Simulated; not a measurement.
**NiHO2: parallel and opposed starts**

A self-consistent run ends on one state, which hangs on the start. Several orders of NiHO2 are therefore started and their energies compared.

Main program and level: unnamed code; PBEsol with U = 7.8 eV on Ni d; plane-wave spin-polarised DFT, collinear, default PAW files, self-consistent single point.

### Step 1. Starting point

The structure is monoclinic, space group Cm (No. 8). Conventional cell: a = 5.352 Å, b = 2.853 Å, c = 4.549 Å, α = 90.00°, β = 104.45°, γ = 90.00°. Nearest to Ni lie 6 O at 1.91 to 2.13 Å. H has 1 O at 1.09 Å nearest. Nearest to O lie 1 H at 1.09 Å and 3 Ni at 1.92 to 2.13 Å. O has 1 H at 1.38 Å and 3 Ni at 1.91 to 2.12 Å nearest. Farther neighbours and most contacts between anions are not listed.

### Step 2. Run 1 (ferro +)

A self-consistent run from these starting moments shows which magnetic state they lead to.

All moments start parallel, the simplest order.

Contents of input.yaml:

```yaml
crystal:
  lattice:
    - [2.675885, -1.426253, 0.0]
    - [2.675885, 1.426253, 0.0]
    - [-1.135468, 0.0, 4.404821]
  atoms:
    - { symbol: Ni, position: [0.002238, 0.002238, 0.997543], spin: 2.0 }
    - { symbol: H, position: [0.491793, 0.491793, 0.468158] }
    - { symbol: O, position: [0.401296, 0.401296, 0.225562] }
    - { symbol: O, position: [0.604673, 0.604673, 0.775487] }
magnetization:
  spin_polarized: true
kpoints:
  mp_grid: { grid: [12, 12, 6] }
hamiltonian:
  xc: pbesol
  hubbard: { sites: [{ species: Ni, l: d, u_eff: 7.8 }] }
scf:
  occupations: { method: fermi_dirac, width: 0.05 }
checkpoint:
  write: ground.run
  compress: false
  write_wavefunctions: false
  write_every: 100000
```

Command:

```sh
dft run input.yaml --threads 2 --pin off --max-ram 5120MiB --backend cpu --events-out ev --progress --plain --runs-dir out
```

Numbers of over 12 decimals in the logs are rounded to 6 here.

The log of the run:

```text
Ni: projections on atomic orbitals take those of the free atom [Ne] 3s2 3p6 3d8 4s2, of charge +0.00 (hamiltonian.pseudopotentials.projection_atoms); the dataset's partial waves leave at most 1.6e-6 of an orbital's norm unspanned inside its sphere
H: projections on atomic orbitals take those of the free atom 1s1, of charge +0.00 (hamiltonian.pseudopotentials.projection_atoms); the dataset's partial waves leave at most 1.2e-11 of an orbital's norm unspanned inside its sphere
O: projections on atomic orbitals take those of the free atom [He] 2s2 2p4, of charge +0.00 (hamiltonian.pseudopotentials.projection_atoms); the dataset's partial waves leave at most 1.9e-8 of an orbital's norm unspanned inside its sphere
Engine: dft, aarch64-unknown-linux-gnu
Pseudopotentials: kind: paw
Pseudopotential: Ni, paw, valence charge 18, recommended cutoff 420 eV (normal), Ni.paw
Pseudopotential: H, paw, valence charge 1, recommended cutoff 420 eV (normal), H.paw
Pseudopotential: O, paw, valence charge 6, recommended cutoff 420 eV (normal), O.paw
Functional definition: PBEsol
  exchange = pbesol_x
  correlation = pbesol_c
Crystal: 4 atoms, lattice volume = 33.622 Å³
Basis set: ecut = 420 eV, 643 PW (Γ)
Bands: 21, of which v1, the nominal top of the filled ones, is band 16 counted from 1 (15 counted from 0)
Symmetry: 2 space group operations
Space group: Cm (ITA 8), of the structure as read, at distance tolerance 3.2e-5 Å
Magnetic group: BNS 8.32 (UNI 39), of the structure as read, at distance tolerance 3.2e-5 Å
k-points: 242 of 864 (time reversal used)
Non-local potential: Ni, projectors of the file, l = 0: 3, l = 1: 2, l = 2: 3, l = 3: 1
Non-local potential: H, projectors of the file, l = 0: 2, l = 1: 1
Non-local potential: O, projectors of the file, l = 0: 2, l = 1: 2, l = 2: 1
PAW form: soft (Blöchl's): semilocal exchange-correlation on the pseudo side does not see the compensation charge
PAW frozen core: Ni, regenerated for the run's functional, and the local potential with it (the file was generated under x = pbe(κ = 0.804, μ = 0.219515), c = pbe(β = 0.066725))
PAW frozen core: O, regenerated for the run's functional, and the local potential with it (the file was generated under x = pbe(κ = 0.804, μ = 0.219515), c = pbe(β = 0.066725))
PAW one-centre angular grid: Ni, 590 points (default); XC on 64 Gauss nodes
PAW one-centre angular grid: H, 110 points (default); XC on 64 Gauss nodes
PAW one-centre angular grid: O, 110 points (default); XC on 64 Gauss nodes
Initial density: superposition of atomic densities (chi_scale 0.1, normalization cell, long waves kept (reshape's long-wave potential 0.13 eV rms))
Starting moments: Σ|m| = 2 μB on 1 of 4 sites
Initial wavefunctions: pseudopotential atomic-orbital guess
Functional: x = pbesol(κ = 0.804, μ = 0.123457), c = pbesol(β = 0.046)
SCF iter   1: F=—  HF=-6943.925310 eV  |F-HF|=—  |Δ(HF+E_count)|=         —  Δρ=3.59e-1 (↑1.01e-1 ↓3.59e-1)  dr2=5.72e1  dr2_m=6.06e0  M=0.382 μB ∫|m|=0.394 μB  β_m=0.30  ethr=3.10e-3  ⟨swp⟩=5.1  Hψ=42158  notcnv=0
preconditioner: auto → Kerker (q_TF=auto, 2.692 Å⁻¹)  [metal: Δε(μ)=0.002 eV  Ē_g=16.769 eV  σ=0.050 eV  W_gap=0.01  n_scr=10 (ndim 8)  ℏωp=30.7 eV  f_vac=0.030  D(μ)=2.13/eV (n_scr^D=24)]
spin=Collinear: Kerker preconditioning applied to the charge; magnetization (m = ρ↑ − ρ↓) channel mixes plain (no charge-response kernel on spin).
SCF iter   2: F=—  HF=-6936.712145 eV  |F-HF|=—  |Δ(HF+E_count)|=    7.21e0  Δρ=6.26e-2 (↑6.13e-2 ↓6.26e-2)  dr2=2.73e0  dr2_m=4.32e-1  M=1.005 μB ∫|m|=1.105 μB  β_m=0.30  ethr=3.10e-3  ⟨swp⟩=3.9  Hψ=29774  notcnv=0  defer=24
SCF iter   3: F=—  HF=-6936.870367 eV  |F-HF|=—  |Δ(HF+E_count)|=   1.58e-1  Δρ=4.74e-2 (↑3.56e-2 ↓4.74e-2)  dr2=1.57e0  dr2_m=2.07e-1  M=1.000 μB ∫|m|=1.133 μB  β_m=1.00  ethr=3.10e-3  ⟨swp⟩=2.5  Hψ=21215  notcnv=0  defer=253
SCF iter   4: F=—  HF=-6936.969121 eV  |F-HF|=—  |Δ(HF+E_count)|=   9.88e-2  Δρ=2.16e-2 (↑1.60e-2 ↓2.16e-2)  dr2=4.89e-1  dr2_m=2.84e-2  M=1.000 μB ∫|m|=1.239 μB  β_m=1.00  ethr=3.10e-3  ⟨swp⟩=2.6  Hψ=18731  notcnv=0  defer=258
SCF iter   5: F=—  HF=-6937.391435 eV  |F-HF|=—  |Δ(HF+E_count)|=   4.22e-1  Δρ=2.30e-2 (↑1.09e-2 ↓2.30e-2)  dr2=2.75e-1  dr2_m=2.57e-2  M=1.000 μB ∫|m|=1.341 μB  β_m=1.00  ethr=1.58e-3  ⟨swp⟩=2.5  Hψ=19824  notcnv=0  defer=311
SCF iter   6: F=—  HF=-6937.588377 eV  |F-HF|=—  |Δ(HF+E_count)|=   1.97e-1  Δρ=6.31e-3 (↑4.64e-3 ↓6.31e-3)  dr2=2.37e-2  dr2_m=2.49e-3  M=1.000 μB ∫|m|=1.383 μB  β_m=1.00  ethr=8.88e-4  ⟨swp⟩=2.6  Hψ=18830  notcnv=0  defer=364
SCF iter   7: F=—  HF=-6937.744611 eV  |F-HF|=—  |Δ(HF+E_count)|=   1.56e-1  Δρ=1.42e-2 (↑1.42e-2 ↓8.86e-3)  dr2=1.14e-1  dr2_m=2.74e-3  M=1.000 μB ∫|m|=1.419 μB  β_m=0.30  ethr=7.65e-5  ⟨swp⟩=2.3  Hψ=22661  notcnv=0  defer=399
Mixer restart at iter 7: flushing history
spin-set hold released at iteration 7 (site moments contracting): the magnetisation degrees of freedom join the quasi-Newton model from the next iteration; the mixer history was flushed
SCF iter   8: F=—  HF=-6937.837495 eV  |F-HF|=—  |Δ(HF+E_count)|=   9.29e-2  Δρ=7.43e-3 (↑7.43e-3 ↓5.20e-3)  dr2=7.10e-3  dr2_m=8.53e-3  M=1.000 μB ∫|m|=1.470 μB  β_m=0.61  ethr=7.65e-5  ⟨swp⟩=2.6  Hψ=16081  notcnv=0  defer=398
SCF iter   9: F=—  HF=-6937.970001 eV  |F-HF|=—  |Δ(HF+E_count)|=   1.33e-1  Δρ=1.14e-2 (↑1.14e-2 ↓4.74e-3)  dr2=1.47e-2  dr2_m=1.51e-2  M=1.000 μB ∫|m|=1.567 μB  β_m=0.79  ethr=2.29e-5  ⟨swp⟩=2.3  Hψ=19664  notcnv=0  defer=398
[...]
SCF iter  14: F=—  HF=-6938.024323 eV  |F-HF|=—  |Δ(HF+E_count)|=   7.67e-4  Δρ=5.84e-4 (↑1.99e-4 ↓5.84e-4)  dr2=1.35e-4  dr2_m=3.16e-5  M=1.000 μB ∫|m|=1.854 μB  β_m=0.88  ethr=1.21e-5  ⟨swp⟩=1.8  Hψ=11305  notcnv=0  defer=394
SCF iter  15: F=—  HF=-6938.024368 eV  |F-HF|=—  |Δ(HF+E_count)|=   4.46e-5  Δρ=4.44e-4 (↑9.97e-5 ↓4.44e-4)  dr2=5.99e-5  dr2_m=1.15e-5  M=1.000 μB ∫|m|=1.842 μB  β_m=0.94  ethr=4.35e-7  ⟨swp⟩=2.0  Hψ=15096  notcnv=0  defer=394
SCF iter  16: F=—  HF=-6938.024392 eV  |F-HF|=—  |Δ(HF+E_count)|=   2.37e-5  Δρ=1.13e-4 (↑6.65e-5 ↓1.13e-4)  dr2=6.23e-6  dr2_m=4.05e-7  M=1.000 μB ∫|m|=1.847 μB  β_m=0.97  ethr=1.93e-7  ⟨swp⟩=1.8  Hψ=12114  notcnv=0  defer=394
SCF iter  17: F=—  HF=-6938.024395 eV  |F-HF|=—  |Δ(HF+E_count)|=   3.34e-6  Δρ=3.79e-5 (↑1.21e-5 ↓3.79e-5)  dr2=3.19e-7  dr2_m=1.18e-7  M=1.000 μB ∫|m|=1.848 μB  β_m=0.98  ethr=2.01e-8  ⟨swp⟩=2.2  Hψ=15097  notcnv=0  defer=394
SCF iter  18: F=—  HF=-6938.024398 eV  |F-HF|=—  |Δ(HF+E_count)|=   3.10e-6  Δρ=3.12e-5 (↑1.27e-5 ↓3.12e-5)  dr2=2.22e-7  dr2_m=6.35e-8  M=1.000 μB ∫|m|=1.848 μB  β_m=0.99  ethr=3.23e-10  ⟨swp⟩=3.0  Hψ=26864  notcnv=0
SCF iter  19: F=—  HF=-6938.024400 eV  |F-HF|=—  |Δ(HF+E_count)|=   1.79e-6  Δρ=3.23e-5 (↑3.23e-5 ↓2.35e-5)  dr2=6.45e-7  dr2_m=3.58e-8  M=1.000 μB ∫|m|=1.848 μB  β_m=1.00  ethr=7.16e-10  ⟨swp⟩=2.0  Hψ=17423  notcnv=0  defer=394
SCF iter  20: F=—  HF=-6938.024400 eV  |F-HF|=—  |Δ(HF+E_count)|=   3.87e-7  Δρ=1.29e-5 (↑9.62e-6 ↓1.29e-5)  dr2=1.10e-7  dr2_m=6.70e-9  M=1.000 μB ∫|m|=1.848 μB  β_m=1.00  ethr=7.16e-10  ⟨swp⟩=2.1  Hψ=16171  notcnv=0  defer=394
SCF iter  21: F=-6938.024400 eV  HF=-6938.024400 eV  |F-HF|=4.09e-8  |Δ(HF+E_count)|=   1.95e-7  Δρ=9.61e-6 (↑8.09e-6 ↓9.61e-6)  dr2=6.12e-8  dr2_m=2.69e-9  M=1.000 μB ∫|m|=1.848 μB  ethr=3.23e-10  ⟨swp⟩=2.8  Hψ=22971  notcnv=0
SCF 1 converged in 21 iterations: F = -6938.024400 eV  dr2 = 6.12e-8
  greatest PAW one-centre occupation: 1.001 electrons in one spin orbital (limit 2), on the Ni atom at site 0 (counted from 0), in its partial waves of l = 1
Symmetry: 1 space group operations
k-points: 436 of 864 (time reversal used)
Initial density: read from a saved state, or passed on in memory by an earlier SCF of this step, an earlier step, the calling program or the single point that the run made first
Starting moments: Σ|m| = 2 μB on 1 of 4 sites; this step starts from the density that it was given
Initial wavefunctions: those read from a saved state, or passed on in memory by an earlier step or the calling program
iter 1 solved again at ethr=1.98e-10 eV; its pass at ethr=3.23e-6 eV (dr2=6.14e-8 eV) is discarded
SCF iter   1: F=—  HF=-6938.024400 eV  |F-HF|=—  |Δ(HF+E_count)|=         —  Δρ=9.65e-6 (↑8.10e-6 ↓9.65e-6)  dr2=6.16e-8  dr2_m=2.72e-9  M=1.000 μB ∫|m|=1.848 μB  ethr=1.98e-10  ⟨swp⟩=1.0  Hψ=99360  notcnv=0
preconditioner: auto → Kerker (q_TF=auto, 2.692 Å⁻¹)  [metal: Δε(μ)=0.003 eV  Ē_g=15.853 eV  σ=0.050 eV  W_gap=0.02  n_scr=10 (ndim 8)  ℏωp=30.7 eV  f_vac=0.124  D(μ)=0.50/eV (n_scr^D=2)]
spin=Collinear: Kerker preconditioning applied to the charge; magnetization (m = ρ↑ − ρ↓) channel mixes plain (no charge-response kernel on spin).
an SCF along what the orbitals of the run's state read of its open shells (or to have them read: on a GPU, or by another smearing), with 1 of the crystal's symmetry operations given up (436 k-points in place of 242), reached no lower state that the run goes on to. This is no proof of a minimum
SCF converged after 21 iterations
Magnetization: 1.0000 μB (16.0000 up, 15.0000 down)
Absolute magnetization: 1.8479 μB (∫|ρ↑−ρ↓|, with the PAW one-centre terms)
Spin contamination: 0.3137 ħ² per cell (⟨S²⟩ above its minimum at these occupations)
Per-site moments (μB) at R_I (Å): [(1.330443, 0.786077), (0.00273931, 0.449135), (-0.061073, 0.449135), (-0.176678, 0.568245)]
Free energy (F): -6938.024400 eV
Harris-Foulkes:  -6938.024400 eV  (|F-HF|=4.09e-8)
Internal energy: -6938.020034 eV  (E = F + TS)
E sigma→0 (E₀):  -6938.022217 eV
Entropy (-TS):   -0.004366 eV (-1.092 meV/atom)
Fermi energy:    7.427472 eV
--- Per-component energies (eV) ---
  E_band       = -511.678766
  E_kinetic    = 636.038493
  E_local      = -5634.393081  (includes V_loc(G=0)·N_el)
  E_nonlocal   = 733.718247
  E_hartree    = 2334.805209
  E_xc         = -236.148940
  E_vxc        = -304.041785  (∫ρ·V_xc dr)
  E_hubbard    = 1.985324  (on-site DFT+U / exact-exchange correction)
  E_vhub       = -27.926899  (the Hubbard potential's part of the band-sum identity)
  E_paw        = -1894.950288  (= ΣΔE_a)
  E_vpaw       = -584.687756  (= ΣTr[D̂ρ^β])
  E_aug_tail   = 0.004098  (compensation charges beyond the density's cutoff)
  E_ewald      = -2879.346960
  E_core_change = 0.267865  (= ΣΔE_core)
  E_smearing   = -0.004366  (= −TS)
  E_closure    = -0.000000  (closes the sum)
  Σ components = -6938.024400   (vs F -6938.024400, Δ=0.00e0)
Occupation matrices written to <dir>
```

Wall time 54 s (2 threads of Arm Neoverse V1, shared host); peak memory 1.2 GiB.

Site moment by atom:

```
atom  site moment (μB)
 Ni1              1.33
  H2              0.00
  O3             -0.06
  O4             -0.18
```

The run ends ferromagnetic, with moments up to 1.33 μB.

### Step 3. Run 2 (antiferro q=(0,1/2,1/2) +−)

Wavevectors q are in fractions of the reciprocal vectors of the first cell as typed.

Opposed moments come next.

To compare like with like, the orbital state of the lowest run so far is carried over.

This order needs a doubled cell of 8 atoms.

Contents of input.yaml:

```yaml
crystal:
  lattice:
    - [2.675885, -1.426253, 0.0]
    - [5.35177, 2.852506, 0.0]
    - [1.540417, 1.426253, 4.404821]
  atoms:
    - { symbol: Ni, position: [0.002238, 0.5023475, 0.997543], spin: 2.0 }
    - { symbol: Ni, position: [0.002238, 0.0023475, 0.997543], spin: -2.0 }
    - { symbol: H, position: [0.491793, 0.0118175, 0.468158] }
    - { symbol: H, position: [0.491793, 0.5118175, 0.468158] }
    - { symbol: O, position: [0.401296, 0.087867, 0.225562] }
    - { symbol: O, position: [0.401296, 0.587867, 0.225562] }
    - { symbol: O, position: [0.604673, 0.914593, 0.775487] }
    - { symbol: O, position: [0.604673, 0.414593, 0.775487] }
magnetization:
  spin_polarized: true
kpoints:
  mp_grid: { grid: [11, 6, 6] }
hamiltonian:
  xc: pbesol
  hubbard:
    occupation_matrices:
      a0_more:
        matrix:
          - [0.9973, 0.0014, 0.0, -0.0005, 0.0]
          - [0.0014, 0.9878, 0.0, 0.0073, 0.0]
          - [0.0, 0.0, 0.8724, 0.0, -0.0899]
          - [-0.0005, 0.0073, 0.0, 0.9907, 0.0]
          - [0.0, 0.0, -0.0899, 0.0, 0.9315]
      a0_less:
        matrix:
          - [0.9964, -0.0214, 0.0, 0.0169, 0.0]
          - [-0.0214, 0.4783, 0.0, 0.4112, 0.0]
          - [0.0, 0.0, 0.5203, 0.0, -0.3558]
          - [0.0169, 0.4112, 0.0, 0.672, 0.0]
          - [0.0, 0.0, -0.3558, 0.0, 0.7322]
    sites:
      - { site: 0, l: d, u_eff: 7.8, starting_ns: [{ spin: up, occupation_matrix: a0_more }, { spin: down, occupation_matrix: a0_less }] }
      - { site: 1, l: d, u_eff: 7.8, starting_ns: [{ spin: up, occupation_matrix: a0_less }, { spin: down, occupation_matrix: a0_more }] }
scf:
  occupations: { method: fermi_dirac, width: 0.05 }
  lower_state_search: "off"
checkpoint:
  write: ground.run
  compress: false
  write_wavefunctions: false
  write_every: 100000
output:
  write_density: true
  write_potential: true
  elf: true
  volumetric_format: npy
```

The log of the run:

```text
[...]
Crystal: 8 atoms, lattice volume = 67.244 Å³
Basis set: ecut = 420 eV, 1295 PW (Γ)
Bands: 41, of which v1, the nominal top of the filled ones, is band 31 counted from 1 (30 counted from 0)
Symmetry: 1 space group operations
[...]
k-points: 200 of 396 (time reversal used)
[...]
Starting moments: Σ|m| = 4 μB on 2 of 8 sites
Starting magnetic order: antiferromagnet; a translation exchanges its spin sublattices: spin-degenerate at every k-point
[...]
the translation (0, 0.5, 0) carries every atom to within crystal.symmetry.tolerance of an atom of its element with the starting moment reversed, but both spin channels are solved: the dense FFT box has an odd point count along it
SCF iter   1: F=—  HF=-13885.806423 eV  |F-HF|=—  |Δ(HF+E_count)|=         —  Δρ=2.16e-1 (↑2.16e-1 ↓2.16e-1)  dr2=8.06e1  dr2_m=7.07e0  M=0.000 μB ∫|m|=1.485 μB  β_m=0.30  ethr=3.10e-3  ⟨swp⟩=5.6  Hψ=59986  notcnv=0  defer=32
[...]
SCF iter   2: F=—  HF=-13876.847090 eV  |F-HF|=—  |Δ(HF+E_count)|=    8.96e0  Δρ=6.72e-2 (↑6.72e-2 ↓6.72e-2)  dr2=4.31e0  dr2_m=6.97e-1  M=0.000 μB ∫|m|=3.094 μB  β_m=0.30  ethr=3.10e-3  ⟨swp⟩=4.0  Hψ=44084  notcnv=0  defer=940
[...]
spin=Collinear: Resta preconditioning applied to the charge; magnetization (m = ρ↑ − ρ↓) channel mixes plain (no charge-response kernel on spin).
SCF iter   3: F=—  HF=-13876.068810 eV  |F-HF|=—  |Δ(HF+E_count)|=   7.78e-1  Δρ=3.88e-2 (↑3.88e-2 ↓3.88e-2)  dr2=1.99e0  dr2_m=3.11e-1  M=-0.000 μB ∫|m|=3.071 μB  β_m=0.30  ethr=3.10e-3  ⟨swp⟩=3.0  Hψ=30546  notcnv=0  defer=1306
[...]
SCF iter  20: F=-13875.935467 eV  HF=-13875.935467 eV  |F-HF|=3.18e-9  |Δ(HF+E_count)|=   3.38e-7  Δρ=7.84e-6 (↑7.84e-6 ↓6.18e-6)  dr2=8.37e-8  dr2_m=7.80e-9  M=-0.000 μB ∫|m|=3.244 μB  ethr=1.61e-10  ⟨swp⟩=2.7  Hψ=51366  notcnv=0
SCF 1 converged in 20 iterations: F = -13875.935467 eV  dr2 = 8.37e-8
[...]
SCF converged after 20 iterations
Magnetization: -0.0000 μB (31.0000 up, 31.0000 down)
Absolute magnetization: 3.2691 μB (∫|ρ↑−ρ↓|, with the PAW one-centre terms)
[...]
Per-site moments (μB) at R_I (Å): [(1.268301, 0.786077), (-1.268305, 0.786077), (-0.00177207, 0.449135), (0.00177197, 0.449135), (-0.015280, 0.449135), (0.015277, 0.449135), (-0.021970, 0.568245), (0.021968, 0.568245)]
Free energy (F): -13875.935467 eV
[...]
Internal energy: -13875.932146 eV  (E = F + TS)
E sigma→0 (E₀):  -13875.933807 eV
Entropy (-TS):   -0.003321 eV (-0.415 meV/atom)
Fermi energy:    7.369749 eV
[...]
--- Specified on-site occupations, and those of the state reported ---
  electrons in the specified blocks: 16.3578 specified, 16.3573 found
  site 0 (l=d) ↑: largest change of an orbital's occupation 0.0456; electrons 4.7797 specified, 4.7468 found; spectral distance 0.0456
  site 1 (l=d) ↓: largest change of an orbital's occupation 0.0455; electrons 4.7797 specified, 4.7468 found; spectral distance 0.0456
[...]
--- Band table (eV; the first three rows and the last of 400) ---
  k-point 0 ↑: bands = [... 27 lower, 5.9845, 6.1374, 6.5303, 7.0303, 8.1635, 10.8938, 11.3190, 12.8999, ... 6 higher]
  k-point 1 ↑: bands = [... 27 lower, 6.0600, 6.0824, 6.3044, 7.1467, 8.1451, 10.8918, 11.3178, 13.3205, ... 6 higher]
  k-point 2 ↑: bands = [... 27 lower, 5.7176, 6.2109, 6.3650, 7.2763, 8.1341, 10.8850, 11.2982, 14.2045, ... 6 higher]
  k-point 199 ↓: bands = [... 27 lower, 5.0951, 5.3864, 5.9659, 7.0426, 8.0793, 10.8205, 11.2364, 16.7844, ... 6 higher]
Occupation matrices written to <dir>
```

It took 2.1 min on 2 threads; peak memory 1.1 GiB.

Site moment by atom:

```
atom  site moment (μB)
 Ni1              1.27
 Ni2             -1.27
  H3              0.00
  H4              0.00
  O5             -0.02
  O6              0.02
  O7             -0.02
  O8              0.02
```

The run ends antiferromagnetic, with moments up to 1.27 μB, 14.2 meV an atom above the first run in free energy.

### Step 4. Run 3 (antiferro q=(1/2,1/2,0) +−)

The density is converged from the given moments; the state reached depends on that start.

The shells start from the occupation matrices of the lowest run so far, in the hope that the orders share one orbital state.

This order needs a doubled cell of 8 atoms.

This run holds the same structure in another cell (a 3.032 → 6.065 Å, b 6.065 → 5.352 Å, c 4.880 → 4.549 Å, α 65.4 → 104.5°, β 81.9 → 102.7°, γ 56.1 → 28.1°).

input.yaml, the sections that differ from step 3:

```yaml
crystal:
  lattice:
    - [5.35177, -2.852506, 0.0]
    - [5.35177, 0.0, 0.0]
    - [-1.135468, 0.0, 4.404821]
  atoms:
    - { symbol: Ni, position: [0.0, 0.002238, 0.997543], spin: 2.0 }
    - { symbol: Ni, position: [0.5, 0.002238, 0.997543], spin: -2.0 }
    - { symbol: H, position: [0.0, 0.491793, 0.468158] }
    - { symbol: H, position: [0.5, 0.491793, 0.468158] }
    - { symbol: O, position: [0.0, 0.401296, 0.225562] }
    - { symbol: O, position: [0.5, 0.401296, 0.225562] }
    - { symbol: O, position: [0.0, 0.604673, 0.775487] }
    - { symbol: O, position: [0.5, 0.604673, 0.775487] }
kpoints:
  mp_grid: { grid: [6, 12, 6] }
# magnetization, hamiltonian, scf, checkpoint: as in step 3
# output: removed
```

The log of the run:

```text
[...]
Free energy (F): -13875.937001 eV
[...]
Internal energy: -13875.931892 eV  (E = F + TS)
E sigma→0 (E₀):  -13875.934446 eV
Entropy (-TS):   -0.005110 eV (-0.639 meV/atom)
Fermi energy:    7.270069 eV
[...]
--- Specified on-site occupations, and those of the state reported ---
  electrons in the specified blocks: 16.3578 specified, 16.3530 found
[...]
Occupation matrices written to <dir>
[key lines of the parts left out:]
SCF converged after 18 iterations
Magnetization: 0.0000 μB (31.0000 up, 31.0000 down)
```

The job ended after 34 s (2 threads; peak memory 0.72 GiB).

Site moment by atom:

```
atom  site moment (μB)
 Ni1              1.29
 Ni2             -1.29
  H3              0.00
  H4              0.00
  O5              0.10
  O6             -0.10
  O7              0.22
  O8             -0.22
```

The run ends antiferromagnetic, with moments up to 1.29 μB, 14.0 meV an atom above the first run in free energy.

[end of part 1 of 2]

[Logs and program files are shortened in this print: banners, set-up blocks, solver, clock and traceback lines can be left out without a mark of their own.]

[Logs are printed without paths, hosts, clocks, repeated set-up lines and the standing remarks that a program may print on its own settings, such as how far it seeks lower states.]

[Hosts, paths, dates, database ids (printed as entryN), source tags and the programs' standing remarks are cut or masked in the printed files.]

[Where a cell is said to come from a database of computed structures, the database is the Materials Project.]
